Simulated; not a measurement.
**Cost against accuracy in the optics of SnSe**

Aim: to see which settings the spectrum of SnSe depends on, and what each costs. The cell comes from an older database entry, whose edges can differ from later determinations, mostly by under a per cent.

Calculated with an electronic-structure code; DFT, PBE, plane-wave PAW, default files, scalar-relativistic, independent-particle optical response without local fields.

The database entry behind the starting cell differs from later determinations by our own check (an axis about 0.9 % long against later determinations), so it need not match the best structure at ambient conditions.

## 1. The structure

The structure is orthorhombic, space group Pnma (No. 62). Conventional cell: a = 11.420 Å, b = 4.190 Å, c = 4.460 Å, α = 90.00°, β = 90.00°, γ = 90.00°. Nearest to Sn lie 5 Se at 2.69 to 3.32 Å. Se has 5 Sn at 2.69 to 3.32 Å nearest. Farther neighbours and most contacts between anions are not listed.

## 2. Spectrum

With the density converged, the vertical transitions are summed over the zone.

Contents of input.yaml:

```yaml
crystal:
  lattice:
    - [11.42, 0.0, 0.0]
    - [0.0, 4.19, 0.0]
    - [0.0, 0.0, 4.46]
  atoms:
    - { symbol: Sn, position: [0.877, 0.75, 0.909] }
    - { symbol: Sn, position: [0.623, 0.25, 0.409] }
    - { symbol: Sn, position: [0.377, 0.75, 0.591] }
    - { symbol: Sn, position: [0.123, 0.25, 0.091] }
    - { symbol: Se, position: [0.643, 0.75, 0.984] }
    - { symbol: Se, position: [0.857, 0.25, 0.484] }
    - { symbol: Se, position: [0.143, 0.75, 0.516] }
    - { symbol: Se, position: [0.357, 0.25, 0.016] }
kpoints:
  mp_grid: { grid: [2, 5, 5] }
scf:
  occupations: { method: fixed }
hamiltonian:
  xc: pbe
  pseudopotentials: { kind: paw }
output:
  optics:
    e_range: [0, 14]
    de: 0.05
    sigma: 0.1
    nscf_kmesh: { grid: [2, 6, 6] }
    bands: { spectra_wanted_up_to: 14 }
```

The run is started by

```
$ dft run input.yaml --threads 4 --pin off --max-ram 8192MiB --backend cpu --events-out ev --progress --plain --runs-dir out
```

Numbers of over 12 decimals in the logs are rounded to 6 here.

The log of the run:

```text
[...]
Crystal: 8 atoms, lattice volume = 213.410 Å³
Basis set: ecut = 420 eV, 4163 PW (Γ)
Bands: 72, of which v1, the nominal top of the filled ones, is band 60 counted from 1 (59 counted from 0)
[...]
Space group: Pnma (ITA 62), of the structure as read, at distance tolerance 6.0e-5 Å
k-points: 18 of 50
[...]
preconditioner: auto → Resta (q_TF=auto, 2.479 Å⁻¹)  ε∞=2.8  [insulator: Δε(μ)=0.871 eV  Ē_g=16.748 eV  n_scr=56 (ndim 8)  ℏωp=22.7 eV  f_vac=0.001  ε∞_Penn≈2.8]
[...]
SCF 1 converged in 10 iterations: F = -45976.534663 eV  dr2 = 2.60e-12
[...]
SCF converged after 10 iterations
Free energy (F): -45976.534663 eV
[...]
Fermi energy:    8.958617 eV
[...]
(head of the table of spectra)
# eps_inf(xx yy zz) = 18.237119 23.967299 21.744213
# eps_inf_bands = all
# eps_inf_summed_bands(xx yy zz) = 18.134586 23.865216 21.642369
# eps_inf_completed(xx yy zz) = 18.237119 23.967299 21.744213
# k_sum = mesh_cells
# eps2_relative_error = 0.0017
# eps_inf_relative_error = 0.0037
# f_sum_n_eff(xx yy zz) = 51.569431 51.813381 51.784997 of n_electrons = 120.000000
# f_sum_n_eff_momentum_only(xx yy zz) = 42.186272 42.304713 42.309963
# n_bands = 130
# n_bands_set_by = photon_energy
# valid_up_to_ev = 21.766912
# evaluated_top_ev = 71.800000
# all_electron_strengths = true
# band_completion = completed
# lanczos_steps = 8
# wanted_up_to_ev = 14.000000
# change_inside_cells = 0.0010 (estimated)
```

The job ended after 3.7 min (4 threads of Arm Neoverse V1, shared host; peak memory 2.7 GiB).

Read-outs, printed or worked out from the files:

```
electronic dielectric constant ε∞, mean over x, y and z (by symmetry where fewer were run)                                                          : 21.32
absorption onset, first axis (α over 10⁴ cm⁻¹, or the direct gap if that lies higher)                                                               : 1.121 eV
main peak of Im epsilon, first axis                                                                                                                 : 1.947 eV
photocurrent from vertical transitions in a film 500 nm thick on a perfect mirror (two passes), AM1.5G, no front reflection, all carriers collected : 55.82 mA/cm²
least direct gap on the mesh                                                                                                                        : 0.7155 eV
bands summed                                                                                                                                        : 130
spectra valid up to                                                                                                                                 : 21.77 eV
program's estimate of the k-sum error in Im epsilon                                                                                                 : 0.17 %
electrons in the f-sum                                                                                                                              : 51.57
```

Im ε against photon energy; read off at these points:

| photon energy (eV) | E ∥ x | E ∥ y | E ∥ z |
| --- | --- | --- | --- |
| 0.00 | 0 | 0 | 0 |
| 0.50 | 2.1e-4 | 0.0129 | 0 |
| 1.00 | 0.511 | 3.79 | 3.36 |
| 1.50 | 11.7 | 19.7 | 17.7 |
| 2.00 | 24.9 | 42.8 | 26.3 |
| 2.10 | 22.2 | 44.8 | 29.1 |
| 2.50 | 16.3 | 27.6 | 34.7 |
| 3.00 | 18.5 | 20.5 | 25.1 |
| 3.15 | 20.8 | 19.3 | 23.4 |
| 3.50 | 18.9 | 16.6 | 19.3 |
| 4.00 | 17.1 | 11.2 | 10.9 |
| 4.50 | 12.9 | 9.06 | 8.30 |
| 5.00 | 9.83 | 6.37 | 5.45 |
| 5.50 | 10.2 | 5.69 | 5.83 |
| 6.00 | 4.65 | 5.28 | 3.86 |
| 6.50 | 3.29 | 3.90 | 3.54 |
| 7.00 | 3.42 | 3.09 | 3.06 |
| 7.50 | 3.09 | 3.10 | 2.70 |
| 8.00 | 2.92 | 3.19 | 3.91 |
| 8.50 | 2.99 | 2.98 | 2.83 |
| 9.00 | 2.57 | 2.33 | 2.39 |
| 9.50 | 2.39 | 1.93 | 2.18 |
| 10.00 | 1.47 | 1.54 | 1.83 |
| 10.50 | 1.37 | 1.24 | 1.59 |
| 11.00 | 0.983 | 1.06 | 1.20 |
| 11.50 | 0.805 | 0.914 | 0.915 |
| 12.00 | 0.649 | 0.805 | 0.802 |
| 12.50 | 0.52 | 0.715 | 0.711 |
| 13.00 | 0.502 | 0.595 | 0.617 |
| 13.50 | 0.513 | 0.493 | 0.526 |
| 14.00 | 0.504 | 0.491 | 0.529 |

## 3. Functional LDA

The cell stays as it is, so only the potential changes with the functional.

This step: DFT, LDA, plane-wave PAW, default files, scalar-relativistic, independent-particle optical response without local fields.

input.yaml: that of step 2 with these lines changed.

```diff
@@ -19,3 +19,3 @@
 hamiltonian:
-  xc: pbe
+  xc: lda
   pseudopotentials: { kind: paw }
```

The log of the run:

```text
[...]
Crystal: 8 atoms, lattice volume = 213.410 Å³
Basis set: ecut = 420 eV, 4163 PW (Γ)
Bands: 72, of which v1, the nominal top of the filled ones, is band 60 counted from 1 (59 counted from 0)
[...]
k-points: 18 of 50
[...]
SCF 1 converged in 10 iterations: F = -45054.473446 eV  dr2 = 1.45e-12
[...]
SCF converged after 10 iterations
Free energy (F): -45054.473446 eV
[...]
Fermi energy:    8.619558 eV
[...]
(head of the table of spectra)
# eps_inf(xx yy zz) = 19.173728 25.399685 23.132009
# eps_inf_bands = all
# eps_inf_summed_bands(xx yy zz) = 19.070492 25.296865 23.029457
# eps_inf_completed(xx yy zz) = 19.173728 25.399685 23.132009
# k_sum = mesh_cells
# eps2_relative_error = 0.0018
# eps_inf_relative_error = 0.0037
# f_sum_n_eff(xx yy zz) = 51.668085 51.911538 51.881271 of n_electrons = 120.000000
# f_sum_n_eff_momentum_only(xx yy zz) = 42.196825 42.311252 42.323484
# n_bands = 130
# n_bands_set_by = photon_energy
# valid_up_to_ev = 21.774133
# evaluated_top_ev = 71.950000
# all_electron_strengths = true
# band_completion = completed
# lanczos_steps = 8
# wanted_up_to_ev = 14.000000
# change_inside_cells = 0.0010 (estimated)
```

It took 3.6 min on 4 threads; peak memory 2.7 GiB.

Read-outs, printed or worked out from the files:

| Item | Value |
| --- | --- |
| electronic dielectric constant ε∞, mean over x, y and z (by symmetry where fewer were run) | 22.57 |
| absorption onset, first axis (α over 10⁴ cm⁻¹, or the direct gap if that lies higher) | 1.095 eV |
| main peak of Im epsilon, first axis | 1.885 eV |
| photocurrent from vertical transitions in a film 500 nm thick on a perfect mirror (two passes), AM1.5G, no front reflection, all carriers collected | 57.25 mA/cm² |
| least direct gap on the mesh | 0.6683 eV |
| program's estimate of the k-sum error in Im epsilon | 0.18 % |
| electrons in the f-sum | 51.67 |

The Im ε, E ∥ x has structure finer than the step of the table below, so its rows give means over 0.5 eV, whole bins alone (the curve runs from 0 to 14 eV). Peaks (eV: height): base run 1.95: 25.4, 3.15: 20.8; functional LDA 1.90: 26.6, 3.00: 21.2.

The runs together, line E ∥ x. Table of Im ε, E ∥ x by photon energy; means over each step:

| photon energy (eV) | base run | functional LDA |
| --- | --- | --- |
| 0.5 | 0.0124 | 0.0225 |
| 1.0 | 0.593 | 0.771 |
| 1.5 | 12.0 | 15.0 |
| 2.0 | 23.1 | 23.6 |
| 2.5 | 16.8 | 17.6 |
| 3.0 | 18.4 | 19.8 |
| 3.5 | 19.3 | 19.1 |
| 4.0 | 17.1 | 16.9 |
| 4.5 | 13.2 | 13.1 |
| 5.0 | 10.3 | 10.1 |
| 5.5 | 9.59 | 9.21 |
| 6.0 | 4.90 | 4.42 |
| 6.5 | 3.62 | 3.48 |
| 7.0 | 3.51 | 3.35 |
| 7.5 | 3.03 | 2.96 |
| 8.0 | 2.93 | 2.89 |
| 8.5 | 2.96 | 2.93 |
| 9.0 | 2.67 | 2.67 |
| 9.5 | 2.37 | 2.33 |
| 10.0 | 1.55 | 1.51 |
| 10.5 | 1.32 | 1.32 |
| 11.0 | 0.989 | 0.957 |
| 11.5 | 0.795 | 0.786 |
| 12.0 | 0.645 | 0.637 |
| 12.5 | 0.521 | 0.516 |
| 13.0 | 0.506 | 0.509 |
| 13.5 | 0.515 | 0.510 |

ε∞ goes from 21.3 to 22.6, the least direct gap goes from 0.716 to 0.668 eV, the onset goes from 1.12 to 1.10 eV and the main peak goes from 1.95 to 1.88 eV, at about the same cost.

## 4. Functional r2SCAN

Against step 2, at the same geometry, the functional and the cutoff change.

One rung up from the GGA: a meta-GGA.

This step: DFT, r2SCAN, plane-wave PAW, default files, scalar-relativistic, independent-particle optical response without local fields.

input.yaml: that of step 3 with these lines changed.

```diff
@@ -19,3 +19,3 @@
 hamiltonian:
-  xc: lda
+  xc: r2scan
   pseudopotentials: { kind: paw }
```

Total energies of two functionals don't compare. The cutoff isn't typed and follows the default for these files.

The log of the run:

```text
[...]
Crystal: 8 atoms, lattice volume = 213.410 Å³
Basis set: ecut = 500 eV, 5395 PW (Γ), exchange–correlation on 360×128×144 points (64 copies of the dense FFT grid, shifted against one another)
Bands: 72, of which v1, the nominal top of the filled ones, is band 60 counted from 1 (59 counted from 0)
[...]
k-points: 18 of 50
[...]
SCF 1 converged in 11 iterations: F = -46070.570832 eV  dr2 = 7.23e-13
[...]
SCF converged after 11 iterations
Free energy (F): -46070.570832 eV
[...]
Fermi energy:    8.793332 eV
[...]
(head of the table of spectra)
# eps_inf(xx yy zz) = 14.801352 19.339604 17.475991
# eps_inf_bands = all
# eps_inf_summed_bands(xx yy zz) = 14.702935 19.241702 17.378286
# eps_inf_completed(xx yy zz) = 14.801352 19.339604 17.475991
# k_sum = mesh_cells
# eps2_relative_error = 0.0014
# eps_inf_relative_error = 0.0037
# f_sum_n_eff(xx yy zz) = 54.111101 54.380622 54.346456 of n_electrons = 120.000000
# f_sum_n_eff_momentum_only(xx yy zz) = 40.169161 40.286721 40.281997
# n_bands = 130
# n_bands_set_by = photon_energy
# valid_up_to_ev = 22.793186
# evaluated_top_ev = 73.800000
# all_electron_strengths = true
# band_completion = completed
# lanczos_steps = 8
# wanted_up_to_ev = 14.000000
# change_inside_cells = 0.0008 (estimated)
```

Elapsed: 5.6 min, on 4 threads; peak memory 3.3 GiB.

This step gave:

| Property | Result |
| --- | --- |
| electronic dielectric constant ε∞, mean over x, y and z (by symmetry where fewer were run) | 17.21 |
| absorption onset, first axis (α over 10⁴ cm⁻¹, or the direct gap if that lies higher) | 1.332 eV |
| main peak of Im epsilon, first axis | 2.250 eV |
| photocurrent from vertical transitions in a film 500 nm thick on a perfect mirror (two passes), AM1.5G, no front reflection, all carriers collected | 45.30 mA/cm² |
| least direct gap on the mesh | 0.9944 eV |
| spectra valid up to | 22.79 eV |
| program's estimate of the k-sum error in Im epsilon | 0.14 % |
| electrons in the f-sum | 54.11 |

The runs together, line E ∥ x. The Im ε, E ∥ x by photon energy; read off at these points:

| photon energy (eV) | base run | functional r2SCAN |
| --- | --- | --- |
| 0.50 | 2.1e-4 | 0 |
| 1.00 | 0.511 | 0.0425 |
| 1.50 | 11.7 | 1.28 |
| 2.00 | 24.9 | 17.5 |
| 2.25 | 19.4 | 20.4 |
| 2.50 | 16.3 | 17.0 |
| 3.00 | 18.5 | 12.7 |
| 3.15 | 20.8 | 12.7 |
| 3.50 | 18.9 | 18.7 |
| 3.60 | 18.6 | 19.9 |
| 4.00 | 17.1 | 16.9 |
| 4.50 | 12.9 | 15.3 |
| 5.00 | 9.83 | 11.8 |
| 5.50 | 10.2 | 9.20 |
| 6.00 | 4.65 | 9.11 |
| 6.50 | 3.29 | 4.09 |
| 7.00 | 3.42 | 3.04 |
| 7.50 | 3.09 | 3.38 |
| 8.00 | 2.92 | 3.04 |
| 8.50 | 2.99 | 2.75 |
| 9.00 | 2.57 | 3.00 |
| 9.50 | 2.39 | 2.65 |
| 10.00 | 1.47 | 2.44 |
| 10.50 | 1.37 | 1.69 |
| 11.00 | 0.983 | 1.41 |
| 11.50 | 0.805 | 1.10 |
| 12.00 | 0.649 | 0.863 |
| 12.50 | 0.52 | 0.671 |
| 13.00 | 0.502 | 0.566 |
| 13.50 | 0.513 | 0.484 |
| 14.00 | 0.504 | 0.542 |

ε∞ goes from 21.3 to 17.2, the least direct gap goes from 0.716 to 0.994 eV, the onset goes from 1.12 to 1.33 eV and the main peak goes from 1.95 to 2.25 eV, at 1.5 times the base run's time.

## 5. Static response with local fields, r2SCAN

Perturbation theory gives the static response with local fields and the functional's kernel, and it needs no empty bands.

This step: DFT, r2SCAN, plane-wave PAW, default files, scalar-relativistic, static field response by perturbation theory with local fields.

input.yaml: that of step 4 with these lines changed.

```diff
@@ -21,8 +21,2 @@
   pseudopotentials: { kind: paw }
-output:
-  optics:
-    e_range: [0, 14]
-    de: 0.05
-    sigma: 0.1
-    nscf_kmesh: { grid: [2, 6, 6] }
-    bands: { spectra_wanted_up_to: 14 }
+dielectric: {}
```

The log of the run:

```text
[...]
Crystal: 8 atoms, lattice volume = 213.410 Å³
Basis set: ecut = 500 eV, 5395 PW (Γ), exchange–correlation on 360×128×144 points (64 copies of the dense FFT grid, shifted against one another)
Bands: 72, of which v1, the nominal top of the filled ones, is band 60 counted from 1 (59 counted from 0)
[...]
k-points: 26 of 50 (irreducible under 1 space group operation, time reversal used)
[...]
SCF 1 converged in 10 iterations: F = -46070.570832 eV  dr2 = 1.23e-11
[...]
DFPT response loops at Γ: preconditioner auto → Resta (q_TF=auto, 2.479 Å⁻¹)  ε∞=7.3 (no band partly filled); β = 1.00, the filter's whole step (`scf.mixing.beta` (0.50) is not read by the response loops at its default; to damp them type it under 1.00, their step now; it binds the ground state too); Broyden in place of MSR1
[...]
Bands: 61, of which v1, the nominal top of the filled ones, is band 60 counted from 1 (59 counted from 0)
k-points: 126 of 1008
[...]
SCF 1 converged in 5 iterations: F = -46070.323923 eV  dr2 = 3.63e-8
[...]
SCF converged after 10 iterations
Free energy (F): -46070.570832 eV
[...]
Fermi energy:    8.793332 eV
[...]
ε∞ (high-frequency dielectric tensor):
[...]
solved inside a basis spanned on kpoints, on 6×14×12 k-points: ε∞ is read to err by 1.3e-1, Z* by 4.1e-2 e (field_mesh: kpoints solves on kpoints); Z* is corrected for what the basis lacks
```

Elapsed: 14 min, on 4 threads; peak memory 5 GiB.

This step gave:

```
electronic dielectric constant ε∞, mean over x, y and z (by symmetry where fewer were run) : 17.02
```

ε∞ with local fields:

```
14.29  0.00  0.00
 0.00 19.57  0.00
 0.00  0.00 17.21
```

Diagonal elements. Born, by row:

| atom | Z*xx (e) | Z*yy (e) | Z*zz (e) |
| --- | --- | --- | --- |
| Sn1 | 3.446 | 4.383 | 3.831 |
| Sn2 | 3.446 | 4.383 | 3.831 |
| Sn3 | 3.446 | 4.383 | 3.831 |
| Sn4 | 3.446 | 4.383 | 3.831 |
| Se5 | -3.446 | -4.383 | -3.831 |
| Se6 | -3.446 | -4.383 | -3.831 |
| Se7 | -3.446 | -4.383 | -3.831 |
| Se8 | -3.446 | -4.383 | -3.831 |

The principal values of the ε∞ with local fields are 14.29, 17.21 and 19.57.

[end of part 1 of 2]

[Logs are printed without paths, hosts, clocks, repeated set-up lines and the standing remarks that a program may print on its own settings, such as how far it seeks lower states.]

[Hosts, paths, dates, database ids (printed as entryN), source tags and the programs' standing remarks are cut or masked in the printed files.]
